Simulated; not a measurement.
# Collinear magnetic orders of FeAgO2, part 2 of 2

Wanted: the moments of FeAgO2 and the energy of each order that was tried.

Plane-wave spin-polarised DFT; first run at PBEsol with U = 4.5 eV on Fe d; each input names its own settings.

So far, largest site moment (μB): step 2 (run 1 (ferro +)) 3.94; step 3 (run 2 (antiferro q=(0,0,1/2) +−)) 3.91; step 4 (start 3: antiferro q=(1/2,1/2,1/2) +−) 3.93; step 5 (run 4 (antiferro q=(0,1/2,1/2) +−)) 3.91.

## 6. Order 5, typed as antiferro q=(0,0,1/2) +−

Level of this step: PBEsol with U = 4.5 eV on Fe d; plane-wave spin-polarised DFT, collinear, PAW, self-consistent single point; PAW set soft_1.

The same order again, its shells started from the orbital state of the lowest run.

input.yaml reads:

```yaml
crystal:
  lattice:
    - [1.51955, 0.8773126015, 6.1966666667]
    - [-1.51955, 0.8773126015, 6.1966666667]
    - [0.0, -3.5092504062, 12.3933333334]
  atoms:
    - { symbol: Fe, position: [0.5, 0.5, 0.25], spin: 4.0 }
    - { symbol: Fe, position: [0.5, 0.5, 0.75], spin: -4.0 }
    - { symbol: Ag, position: [0.0, 0.0, 0.0] }
    - { symbol: Ag, position: [0.0, 0.0, 0.5] }
    - { symbol: O, position: [0.1112, 0.1112, 0.0556] }
    - { symbol: O, position: [0.1112, 0.1112, 0.5556] }
    - { symbol: O, position: [0.8888, 0.8888, 0.4444] }
    - { symbol: O, position: [0.8888, 0.8888, 0.9444] }
magnetization:
  spin_polarized: true
kpoints:
  mp_grid: { grid: [10, 10, 5] }
hamiltonian:
  xc: pbesol
  hubbard:
    occupation_matrices:
      a0_more:
        matrix:
          - [0.9974, -0.0004, -0.0002, 0.0, -0.0001]
          - [-0.0004, 0.9943, 0.0005, 0.0, -0.0026]
          - [-0.0002, 0.0005, 0.9937, -0.0026, 0.0]
          - [0.0, 0.0, -0.0026, 0.9958, -0.0001]
          - [-0.0001, -0.0026, 0.0, -0.0001, 0.9958]
      a0_less:
        matrix:
          - [0.0703, 0.003, 0.0017, -0.0016, -0.0028]
          - [0.003, 0.2194, -0.0081, 0.0001, 0.1066]
          - [0.0017, -0.0081, 0.2288, 0.1065, 0.0001]
          - [-0.0016, 0.0001, 0.1065, 0.1773, -0.0031]
          - [-0.0028, 0.1066, 0.0001, -0.0031, 0.1737]
    sites:
      - { site: 0, l: d, u_eff: 4.5, starting_ns: [{ spin: up, occupation_matrix: a0_more }, { spin: down, occupation_matrix: a0_less }] }
      - { site: 1, l: d, u_eff: 4.5, starting_ns: [{ spin: up, occupation_matrix: a0_less }, { spin: down, occupation_matrix: a0_more }] }
    projectors: ortho-atomic
  pseudopotentials: { kind: paw, paw: { folder: soft_1 }, xc_functional: pbe }
scf:
  occupations: { method: fermi_dirac, width: 0.05 }
  lower_state_search: "off"
checkpoint:
  write: ground.run
  compress: false
  write_wavefunctions: false
  write_every: 100000
```

Run with:

```
$ dft run input.yaml --threads 4 --pin off --max-ram 8192MiB --backend cpu --events-out ev --progress --plain --runs-dir out
```

Numbers of over 12 decimals in the logs are rounded to 6 here.

The program printed:

```text
[...]
Crystal: 8 atoms, lattice volume = 99.131 Å³
Basis set: ecut = 420 eV, 1917 PW (Γ), FFT grids on a1−a2, a2, −a1−a2+a3
Bands: 62, of which v1, the nominal top of the filled ones, is band 47 counted from 1 (46 counted from 0)
Symmetry: 2 space group operations
k-points: 252 of 500
[...]
Starting moments: Σ|m| = 8 μB on 2 of 8 sites
[...]
Free energy (F): -26178.338400 eV
[...]
Internal energy: -26178.338399 eV  (E = F + TS)
E sigma→0 (E₀):  -26178.338399 eV
Entropy (-TS):   -0.000000 eV (-0.000 meV/atom)
Fermi energy:    12.079726 eV
[...]
--- Specified on-site occupations, and those of the state reported ---
  electrons in the specified blocks: 11.6930 specified, 11.6923 found
[...]
Occupation matrices written to <dir>
[key lines of the parts left out:]
SCF converged after 14 iterations
Magnetization: 0.0000 μB (47.0000 up, 47.0000 down)
```

Elapsed: 29 s, on 4 threads of Intel Xeon Platinum 8124M at 3.00GHz (Skylake/Cascade Lake), shared host; peak memory 2.2 GiB.

The run ends antiferromagnetic, with moments up to 3.91 μB, 6.13 meV an atom below the first run in free energy.

It ends on the same state as the earlier run of this order.

## 7. Start 6: antiferro q=(1/2,1/2,1/2) +−

An open shell under U can end in several orbital states, so this order is run again from the occupation matrices of the lowest run so far.

input.yaml, the sections that differ from step 6:

```yaml
crystal:
  lattice:
    - [3.0391, 1.754625203, 12.3933333334]
    - [0.0, 1.754625203, 12.3933333334]
    - [1.51955, -0.8773126016, 12.3933333334]
  atoms:
    - { symbol: Fe, position: [0.75, 0.5, 0.5], spin: 4.0 }
    - { symbol: Fe, position: [0.25, 0.5, 0.5], spin: -4.0 }
    - { symbol: Ag, position: [0.0, 0.0, 0.0] }
    - { symbol: Ag, position: [0.5, 0.0, 0.0] }
    - { symbol: O, position: [0.9444, 0.1112, 0.1112] }
    - { symbol: O, position: [0.4444, 0.1112, 0.1112] }
    - { symbol: O, position: [0.5556, 0.8888, 0.8888] }
    - { symbol: O, position: [0.0556, 0.8888, 0.8888] }
kpoints:
  mp_grid: { grid: [5, 10, 10] }
# magnetization, hamiltonian, scf, checkpoint: as in step 6
```

The program printed:

```text
[...]
Crystal: 8 atoms, lattice volume = 99.131 Å³
Basis set: ecut = 420 eV, 1931 PW (Γ), FFT grids on a1−a3, a2−a3, a3
Bands: 62, of which v1, the nominal top of the filled ones, is band 47 counted from 1 (46 counted from 0)
Symmetry: 2 space group operations
k-points: 252 of 500
[...]
Starting moments: Σ|m| = 8 μB on 2 of 8 sites
[...]
Free energy (F): -26178.304527 eV
[...]
Internal energy: -26178.304527 eV  (E = F + TS)
E sigma→0 (E₀):  -26178.304527 eV
Entropy (-TS):   -0.000000 eV (-0.000 meV/atom)
Fermi energy:    12.039291 eV
[...]
--- Specified on-site occupations, and those of the state reported ---
  electrons in the specified blocks: 11.6930 specified, 11.6791 found
[...]
Occupation matrices written to <dir>
[key lines of the parts left out:]
SCF converged after 14 iterations
Magnetization: 0.0000 μB (47.0000 up, 47.0000 down)
```

Elapsed: 30 s, on 4 threads; peak memory 2.2 GiB; 1.8 min of CPU time.

The run ends antiferromagnetic, with moments up to 3.93 μB, 1.90 meV an atom below the first run in free energy.

It ends on the same state as the earlier run of this order.

## 8. Order 7, typed as ferro +

An open shell under U can end in several orbital states, so this order is run again from the occupation matrices of the lowest run so far.

input.yaml reads:

```yaml
crystal:
  lattice:
    - [1.51955, 0.8773126015, 6.1966666667]
    - [-1.51955, 0.8773126015, 6.1966666667]
    - [0.0, -1.7546252031, 6.1966666667]
  atoms:
    - { symbol: Fe, position: [0.5, 0.5, 0.5], spin: 4.0 }
    - { symbol: Ag, position: [0.0, 0.0, 0.0] }
    - { symbol: O, position: [0.1112, 0.1112, 0.1112] }
    - { symbol: O, position: [0.8888, 0.8888, 0.8888] }
magnetization:
  spin_polarized: true
kpoints:
  mp_grid: { grid: [10, 10, 10] }
hamiltonian:
  xc: pbesol
  hubbard:
    occupation_matrices:
      a0_more:
        matrix:
          - [0.9974, -0.0004, -0.0002, 0.0, -0.0001]
          - [-0.0004, 0.9943, 0.0005, 0.0, -0.0026]
          - [-0.0002, 0.0005, 0.9937, -0.0026, 0.0]
          - [0.0, 0.0, -0.0026, 0.9958, -0.0001]
          - [-0.0001, -0.0026, 0.0, -0.0001, 0.9958]
      a0_less:
        matrix:
          - [0.0703, 0.003, 0.0017, -0.0016, -0.0028]
          - [0.003, 0.2194, -0.0081, 0.0001, 0.1066]
          - [0.0017, -0.0081, 0.2288, 0.1065, 0.0001]
          - [-0.0016, 0.0001, 0.1065, 0.1773, -0.0031]
          - [-0.0028, 0.1066, 0.0001, -0.0031, 0.1737]
    sites:
      - { site: 0, l: d, u_eff: 4.5, starting_ns: [{ spin: up, occupation_matrix: a0_more }, { spin: down, occupation_matrix: a0_less }] }
    projectors: ortho-atomic
  pseudopotentials: { kind: paw, paw: { folder: soft_1 }, xc_functional: pbe }
scf:
  occupations: { method: fermi_dirac, width: 0.05 }
  lower_state_search: "off"
checkpoint:
  write: ground.run
  compress: false
  write_wavefunctions: false
  write_every: 100000
```

The program printed:

```text
[...]
Crystal: 4 atoms, lattice volume = 49.565 Å³
Basis set: ecut = 420 eV, 951 PW (Γ), FFT grids on a1−a3, a2−a3, a3
Bands: 31, of which v1, the nominal top of the filled ones, is band 24 counted from 1 (23 counted from 0)
Symmetry: 2 space group operations
k-points: 504 of 1000
[...]
Starting moments: Σ|m| = 4 μB on 1 of 4 sites
[...]
Free energy (F): -13089.144662 eV
[...]
Internal energy: -13089.144661 eV  (E = F + TS)
E sigma→0 (E₀):  -13089.144662 eV
Entropy (-TS):   -0.000001 eV (-0.000 meV/atom)
Fermi energy:    12.086656 eV
[...]
--- Specified on-site occupations, and those of the state reported ---
  electrons in the specified blocks: 5.8465 specified, 5.8377 found
[...]
Occupation matrices written to <dir>
[key lines of the parts left out:]
SCF converged after 15 iterations
Magnetization: 5.0000 μB (26.0000 up, 21.0000 down)
```

The job ended after 24 s (4 threads; peak memory 1.4 GiB; 90 s of CPU time).

The run ends ferromagnetic, with moments up to 3.94 μB.

It ends on the same state as the earlier run of this order.

## 9. The states side by side

Lowest of the starts tried; no proof of the ground state. Ranking, by row:

```csv
typed order,final state,order kept,energy over the lowest (meV an atom),energy (meV a magnetic atom),largest moment (μB),net moment (μB a cell),atoms
"antiferro q=(0,1/2,1/2) +-",antiferromagnetic,yes,0,0,3.911,0,8
"antiferro q=(0,0,1/2) +-",antiferromagnetic,yes,0.514,2.054,3.912,0,8
"antiferro q=(1/2,1/2,1/2) +-",antiferromagnetic,yes,4.748,18.99,3.932,0,8
ferro +,ferromagnetic,yes,6.648,26.59,3.936,5,4
```

## 10. Do the couplings give these energies?

Couplings from a run on the lowest state (constrained moments), the nearest shells, then any above a tenth of the largest J:

```csv
pair,distance (Å),mean J (meV),range within the shell (meV)
Fe–Fe,3.04,-2.23,0.19
Fe–Fe,5.26,-0.674,0.019
Fe–Fe,6.08,-1.12,0.025
Fe–Fe,6.44,-0.247,0.0093
Fe–Fe,7.12,0.00733,0.0070
Fe–Fe,7.74,-0.0899,0.021
Fe–Fe,8.04,-0.0380,0.027
Fe–Fe,8.86,-0.0587,0
```

With E = −Σ J e·e over ordered pairs, summed pair by pair out to 11.16 Å, the orders cost (meV a magnetic atom):

```csv
typed order,self-consistent,from the couplings
"antiferro q=(0,1/2,1/2) +-",0.0,0.0
"antiferro q=(0,0,1/2) +-",2.1,1.3
"antiferro q=(1/2,1/2,1/2) +-",19.0,20.7
ferro +,26.6,28.3
```

## 11. What came out

- lowest state found: antiferromagnetic (typed antiferro q=(0,1/2,1/2) +−)
- largest site moment in that state: 3.91 μB
- net moment a cell in that state: 0 μB
- next state: antiferromagnetic, 2.05 meV a magnetic atom higher

Of the runs that finished, the antiferromagnetic state from the start «antiferro q=(0,1/2,1/2) +−» lies lowest, with moments up to 3.91 μB, 2.1 meV a magnetic atom below the next, another antiferromagnetic state. The moments on Fe change by no more than 1 % between the orders, so they keep their size. A coupling run on the lowest state with moments reads a negative rotation (-13 meV a cell at q = (0.20, 0.00, 0.30) of its cell, a point of a coarse mesh), so another order, collinear or not, may lie lower; for orders in the ranking the self-consistent energies outweigh this reading. The couplings rank the orders as the self-consistent runs do; the largest miss is 1.71 meV, on an order at 19.0 meV.

To bear in mind: Only 4 distinct end states were reached, which is no proof of the ground state: further patterns and wavevectors are not in the ranking. The cell is a database entry; whether it is the phase that this substance takes at low temperature was not checked, so the results belong to this structure alone. The program's own search for lower states was off in the run that this rests on.

[Logs and program files are shortened in this print: banners, set-up blocks, solver, clock and traceback lines can be left out without a mark of their own.]

[Logs are printed without paths, hosts, clocks, repeated set-up lines and the standing remarks that a program may print on its own settings, such as how far it seeks lower states.]

[Hosts, paths, dates, database ids (printed as entryN), source tags and the programs' standing remarks are cut or masked in the printed files.]

[Where a cell is said to come from a database of computed structures, the database is the Materials Project.]
